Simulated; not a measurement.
# C_Si (site 2) (−2) in a 108-atom cell of SiC (P6_3mc), part 2 of 2

Aim: the structure, spin and electronic states of C_Si (site 2) in SiC (P6_3mc) with charge −2. The model is a cell of 108 host atoms with 1 Si taken out and 1 C put in.

Plane-wave PAW DFT, r2SCAN; relaxation and single points of a defect supercell at fixed charge in a uniform background.

So far. Step 2 (Geometry, r2SCAN): Among the atoms that came to bonding distance: C45–C51 1.69 Å (from 1.88); C57–C51 1.69 Å (from 1.88); C59–C51 1.67 Å (from 1.89).

## 3. Single point

Level of this step: plane-wave PAW DFT, r2SCAN; single point of a charged defect supercell on the structure relaxed with r2SCAN; PAW set soft_1.

The relaxed structure is kept and the sampling changed to a 2×2×2 shifted mesh. This run also reports how far each state near the gap is spread.

The sampling is now a 2×2×2 shifted mesh.

The input, qm2.point/input.yaml:

```yaml
crystal:
  checkpoint: "../qm2.relax.run"
  host: checkpoint
total_charge: -2
basis:
  ecutwfc: 500
  xc_grid: 2
hamiltonian:
  xc: r2scan
  pseudopotentials: { kind: paw, paw: { folder: soft_1 } }
kpoints:
  mp_grid: { grid: [2, 2, 2], shift: [0.5, 0.5, 0.5] }
scf:
  occupations: { method: fermi_dirac, width: 0.01 }
  max_iter: 100
output:
  forces: true
  eigenvalues: true
  charged_corrections:
    epsilon: [7.09, 7.09, 7.35]
    static_epsilon: [10.43, 10.43, 10.95]
    defect_position: [0.555556, 0.444444, 0.666501]
  eigenstates: { localisation: true }
  populations: true
  band_densities: [{ bands: [v1, v1] }, { bands: [c1, c1] }]
  write_density: true
  write_potential: true
  volumetric_format: npy
checkpoint:
  read: "../qm2.relax.run"
  write: "../qm2.point.run"
  compress: false
  write_wavefunctions: false
  write_every: 100000
```

Launch:

```bash
$ dft run input.yaml --threads 8 --pin off --max-ram 15073MiB --backend cpu --events-out ev --progress --plain --runs-dir out
```

Numbers of over 12 decimals in the logs are rounded to 6 here.

The log of the run:

```text
[...]
crystal.checkpoint: the structure is that of <dir>, a `relax` run, at its step 6: its result, under r2scan at a charge of -2 e; 108 atoms read, 0 with a starting moment; crystal.structure_sha256 for this input is
[...]
Crystal: 108 atoms, lattice volume = 1116.095 Å³
Basis set: ecut = 500 eV, 28399 PW (Γ), exchange–correlation on 144×144×240 points (8 copies of the dense FFT grid, shifted against one another)
Bands: 325, of which v1, the nominal top of the filled ones, is band 217 counted from 1 (216 counted from 0)
Symmetry: 1 space group operations
[...]
k-points: 4 of 8 (time reversal used)
[...]
Stability of the state it starts from, as read at its close in the unpolarized treatment: not read negative (Ritz values of 1 − χ₀K, real part plus size of imaginary part, from 1.1 to 1.5, by its mixing steps under no symmetry)
[...]
SCF iter  10: F=-47716.408995 eV  HF=-47716.408995 eV  |F-HF|=7.61e-8  |Δ(HF+E_count)|=   6.56e-8  Δρ=1.09e-6  dr2=8.95e-8  dr2_τ=1.02e-9  ethr=2.30e-11  ⟨swp⟩=12.2  Hψ=9240  notcnv=0
SCF 1 converged in 10 iterations: F = -47716.408995 eV  dr2 = 8.95e-8
[...]
SCF converged after 10 iterations
Free energy (F): -47716.408995 eV
[...]
Internal energy: -47716.399023 eV  (E = F + TS)
E sigma→0 (E₀):  -47716.404009 eV
Entropy (-TS):   -0.009972 eV (-0.092 meV/atom)
Fermi energy:    12.065410 eV
[...]
--- Forces (eV/Å), atoms counted from 1 ---
  atom   1  Si    -0.00096909    -0.01767533    -0.00486138
  atom   2  Si     0.00739747    -0.00782937     0.01444470
  [... 34 atoms left out ...]
  atom  37  Si    -0.02387721    -0.01853832     0.05565144
  [... 7 atoms left out ...]
  atom  45  C     -0.10846519    -0.05730246    -0.03575128
  [... 3 atoms left out ...]
  atom  49  Si     0.01921244     0.00960193     0.00434014
  [... 1 atom left out ...]
  atom  51  C     -0.01810514    -0.00577044     0.06558138
  [... 1 atom left out ...]
  atom  53  Si     0.06246623    -0.12722686     0.14186407
  [... 3 atoms left out ...]
  atom  57  C     -0.09371797     0.04715221    -0.05410811
  [... 1 atom left out ...]
  atom  59  C     -0.05714681     0.04798102    -0.09353197
  [... 25 atoms left out ...]
  atom  85  Si    -0.02145308     0.03223972     0.06991045
  [... 3 atoms left out ...]
  atom  89  Si     0.09881683    -0.06576959     0.05485172
  [... 3 atoms left out ...]
  atom  93  C     -0.00753628     0.14955980    -0.03066799
  [... 15 atoms left out ...]
  max |Σ_I F_I| component: 4.95e-2 eV/Å
[...]
F Makov-Payne    = n/a  (the rows are of the electrons' constant alone; dft place-levels tells what screens the charge)
[...]
--- Band table (eV) ---
[...]
[... further k-points left out ...]
--- Löwdin populations: 108 sites ---
  site symbol       q [e]
     0     Si      2.9477
     1     Si      2.9539
  [... 34 atoms left out ...]
    36     Si      2.9761
  [... 7 atoms left out ...]
    44      C      4.7094
  [... 3 atoms left out ...]
    48     Si      2.9733
  [... 1 atom left out ...]
    50      C      3.9071
  [... 1 atom left out ...]
    52     Si      2.9898
  [... 3 atoms left out ...]
    56      C      4.7088
  [... 1 atom left out ...]
    58      C      4.7070
  [... 25 atoms left out ...]
    84     Si      2.9748
  [... 3 atoms left out ...]
    88     Si      2.9915
  [... 3 atoms left out ...]
    92      C      4.7076
  [... 15 atoms left out ...]
  spilling = 0.010646 (of n_electrons = 434.000000)
--- Band densities, each state counted as filled ---
  window                                       electrons  max residual (eV)  cut levels
  bands: [v1, v1]                               2.000000             2.9e-9           0
  bands: [c1, c1]                               2.000000             2.7e-5           0
```

The job ended after 2.2 min (8 threads of Arm Neoverse V1, shared host; peak memory 8.2 GiB; 18 min of CPU time).

Under r2SCAN at a 2×2×2 shifted mesh the largest force component on this structure is 0.25 eV/Å, so it isn't at rest in these settings.

States next to the filling edge at the first k-point, on the run's own zero (eigenstates.tsv). The participation number counts the atoms that a state is spread over, of 108; bands count from 0.

| spin | band | energy (eV) | occupation | participation | largest share on | share |
| --- | --- | --- | --- | --- | --- | --- |
| both | 211 | 8.705 | 2.00 | 73.7 | C79 | 0.02 |
| both | 212 | 8.834 | 2.00 | 78.4 | C57 | 0.02 |
| both | 213 | 8.854 | 2.00 | 79.7 | C45 | 0.03 |
| both | 214 | 8.946 | 2.00 | 82.3 | C93 | 0.02 |
| both | 215 | 9.084 | 2.00 | 80.4 | C93 | 0.02 |
| both | 216 | 12.049 | 1.68 | 99.9 | Si87 | 0.02 |
| both | 217 | 12.175 | 0.00 | 92.6 | Si28 | 0.02 |
| both | 218 | 12.375 | 0.00 | 95.1 | Si63 | 0.02 |
| both | 219 | 12.494 | 0.00 | 89.6 | Si39 | 0.02 |
| both | 220 | 12.691 | 0.00 | 104.7 | C51 | 0.01 |
| both | 221 | 13.162 | 0.00 | 83.5 | C51 | 0.04 |

Valence electrons by atom (Löwdin), nearest atoms first, with the excess over far atoms of the same element, which can also hold differences between inequivalent host sites (the log counts sites from 0):

| atom | distance from the centre (Å) | electrons | excess |
| --- | --- | --- | --- |
| C51 | 0.01 | 3.907 | -1.079 |
| C59 | 1.68 | 4.707 | -0.279 |
| C57 | 1.68 | 4.709 | -0.277 |
| C93 | 1.68 | 4.708 | -0.278 |
| C45 | 1.69 | 4.709 | -0.276 |
| Si49 | 3.01 | 2.973 | 0.007 |
| Si85 | 3.02 | 2.975 | 0.009 |
| Si89 | 3.02 | 2.992 | 0.026 |

Valence density in the ac plane at fractional y = 0.444, through the centre, with atoms of Si and C within 0.45 Å of it. It is the smooth field of the valence electrons, not physical close to the nuclei.

Ten even steps from '0' (0.0 e/Å³) to '9' (1.6 e/Å³), each cell a mean:
```
11110000011100000111100000
11100000011100000011000000
23210000123210000133200001
34320000134310001244210001
12110000112100000112100000
11100000011100000111100000
22221111222222222222211111
22222001233347885333321012
10111111110126874111111111
00013553100025863100125642
11137997311248996211259984
21236886321235554211258874
11111111111110001111111111
11100000011100000111100000
22221111222221112222211112
22222002222221012322221012
10111111110111111110111111
00013553100014552100025642
11136997311148995211259984
21136886321247885311257874
11111111111111111111111111
11100000011100000011000000
23310000133210000233200001
34420000234310001244210001
```
Columns run along a (9.2 Å), rows up along c (15.1 Å). Atoms in or near the plane, at fractional coordinates: Si at (0.22, 0.33), Si at (0.22, 0.67), C at (0.22, 0.21), C at (0.22, 0.54), Si at (0.56, 0.33), C at (0.56, 0.67), C at (0.56, 0.21), C at (0.56, 0.56), Si at (0.89, 0.33), Si at (0.88, 0.67), C at (0.89, 0.21), C at (0.89, 0.54).

Electrostatic potential energy in the ac plane at fractional y = 0.444, through the centre, with atoms of Si and C within 0.45 Å of it. With pseudopotentials it is smooth inside the atoms' cores, unlike the true potential.

Ten even steps from '_' (-32 eV) to '@' (13 eV), each cell a mean:
```
%%##%%%%@@@@@@@@%%%%##%%@@@@@@@@@@%%####%%@@@@@@@@@@
@@@@@@@@@@@@@@@@@@@@@@@@@@@@@@@@@@@@@@@@@@@@@@@@@@@@
@@%%%%@@@@@@@@@@@@%%%%@@@@@@@@@@@@@@%%%%@@@@@@@@@@@@
##**##%%@@@@@@@@%%##**##%%@@@@@@@@%%****%%@@@@@@@@@@
%%####%%@@@@@@@@%%######%%@@@@@@@@%%####%%@@@@@@@@@@
@@@@@@@@@@@@@@@@@@@@@@@@@@@@@@@@@@@@@@@@@@@@@@@@@@@@
@@@@@@@@##++++##%%@@%%%%@@%%##%%@@@@%%@@@@##++++**%%
%%@@@@##::--==::**%%%%%%##::____++%%%%%%##----==::++
@@@@@@##--------**@@@@@@%%==..::**@@@@@@%%==::--::**
@@@@@@@@%%****##@@@@@@@@@@**==++%%@@@@@@@@%%**++##@@
@@@@@@%%==____==%%@@%%@@##..____++%%%%%%@@**..__::##
##**##%%**::::++%%##**##%%**==++%%%%****%%##--..==##
%%####%%@@@@@@@@%%####%%@@@@@@@@@@%%####%%@@@@@@@@@@
@@@@@@@@@@@@@@@@@@@@@@@@@@@@@@@@@@@@@@@@@@@@@@@@@@@@
@@@@@@%%##++++##%%@@@@@@%%**++++%%@@@@@@@@##++++**%%
%%@@%%**::====::**%%@@%%++::++----##@@@@%%----++::++
%%@@@@##--------##@@@@%%**::--::==%%@@@@%%==::--::**
@@@@@@@@%%****%%@@@@@@@@@@##****%%@@@@@@@@%%##**##@@
@@@@@@%%==____--%%@@@@@@##::____**@@@@@@@@**..__::##
%%####%%**::::++%%####%%%%==::::##%%####%%##--::==%%
%%####%%@@@@@@@@%%%%##%%@@@@@@@@@@%%####%%@@@@@@@@@@
@@@@@@@@@@@@@@@@@@@@@@@@@@@@@@@@@@@@@@@@@@@@@@@@@@@@
@@%%%%@@@@@@@@@@@@%%%%@@@@@@@@@@@@@@%%%%@@@@@@@@@@@@
%%####%%@@@@@@@@%%######%%@@@@@@@@%%####%%@@@@@@@@@@
```
Columns run along a (9.2 Å; values clipped at the 3rd and 97th percentile), rows up along c (15.1 Å). Atoms in or near the plane, at fractional coordinates: Si at (0.22, 0.33), Si at (0.22, 0.67), C at (0.22, 0.21), C at (0.22, 0.54), Si at (0.56, 0.33), C at (0.56, 0.67), C at (0.56, 0.21), C at (0.56, 0.56), Si at (0.89, 0.33), Si at (0.88, 0.67), C at (0.89, 0.21), C at (0.89, 0.54).

From the caveats of place-levels on the r2SCAN run of this state at a 2×2×2 shifted mesh, each cut to its opening words:

- charge −2: it parts from the run at its places by a charge that spreads by about 7.3 Å along one vector (2.6 Å or more is wide), by its potential at epsilon [7.09, 7.09, [...]
- charge −2: a band-filling correction moves a carrier to the host's band edge, which changes its energy by -0.972 eV
- charge −2: its alignment with the host at atomic sites is doubtful: the mean over the far sites moves by -0.2010 eV from their farther parts to their nearer, more than [...]
- charge −2: the host's ions (past the first shell or, of a walk that freed a part, those that it held) aren't shown at rest: they stand up to 0.073 Å off their sites, 0.96 [...]
- charge −2: its sublattices stand up to 0.0292 Å off the host's, which by the two runs' forces adds about +0.06 eV to its energy against the host's, and moves the band [...]

## 4. What came out

```yaml
charge: −2
total_moment: none, the run has no spin polarisation
energy_gained_in_the_first_finished_relaxation_of_this_state_as_set_up: 4.42 eV, from the randomly displaced start
largest_displacement_from_the_ideal_sites: 0.21 Å
neighbours_of_c51: C 1.67, C 1.69, C 1.69, C 1.69, Si 3.01, Si 3.02, Si 3.03, Si 3.03, Si 3.04, Si 3.04, Si 3.04, Si 3.05, Si 3.05, Si 3.05 Å
move_of_c51_off_its_site: 0.01 Å
states_at_the_filling_edge: filled in part
```

What this shows: At charge −2 the cell relaxes by 4.42 eV from its start (a figure that depends in part on that start) in its first finished relaxation; after the last one (r2SCAN) atoms stand up to 0.21 Å from the ideal sites. place-levels (r2SCAN) holds charge −2 at 0 μB (lowest) and 2 μB (0.02 eV over the lowest), and puts (−1/−2) at 2.44 eV (with band filling) above the valence top, with a gap of 2.37 eV. The energy fell by 4.421 eV from the randomly displaced start; against the sites as typed, C59 ends farthest off, by 0.21 Å, once the mean shift is taken out. Against a neutral run at the same places, place-levels reads the difference in charge as wide (7.30 Å where it is widest against the cell, wide from 2.62 Å); the carrier so read can be that of either run. Under r2SCAN at a 2×2×2 shifted mesh, some levels at the filling edge are filled in part, under a smearing of 0.01 eV. Under r2SCAN at a 2×2×2 shifted mesh, the place-levels run that reads this state adds a band-filling term of -0.97 eV, which it does where it finds carriers beyond a band edge of the host. Keep in mind: r2SCAN makes the gap too small and tends to spread out bound carriers; force components of up to 0.25 eV/Å remain in a run at the final settings.

[Logs are printed without paths, hosts, clocks, repeated set-up lines and the standing remarks that a program may print on its own settings, such as how far it seeks lower states.]

[Hosts, paths, dates, database ids (printed as entryN), source tags and the programs' standing remarks are cut or masked in the printed files.]

[A defect's name tells the site on which it was built; relaxed atoms can leave that site.]

[For some hosts the program warned that the k-mesh of the response run may be too coarse for force constants and the static dielectric constant; such warnings are not shown here.]
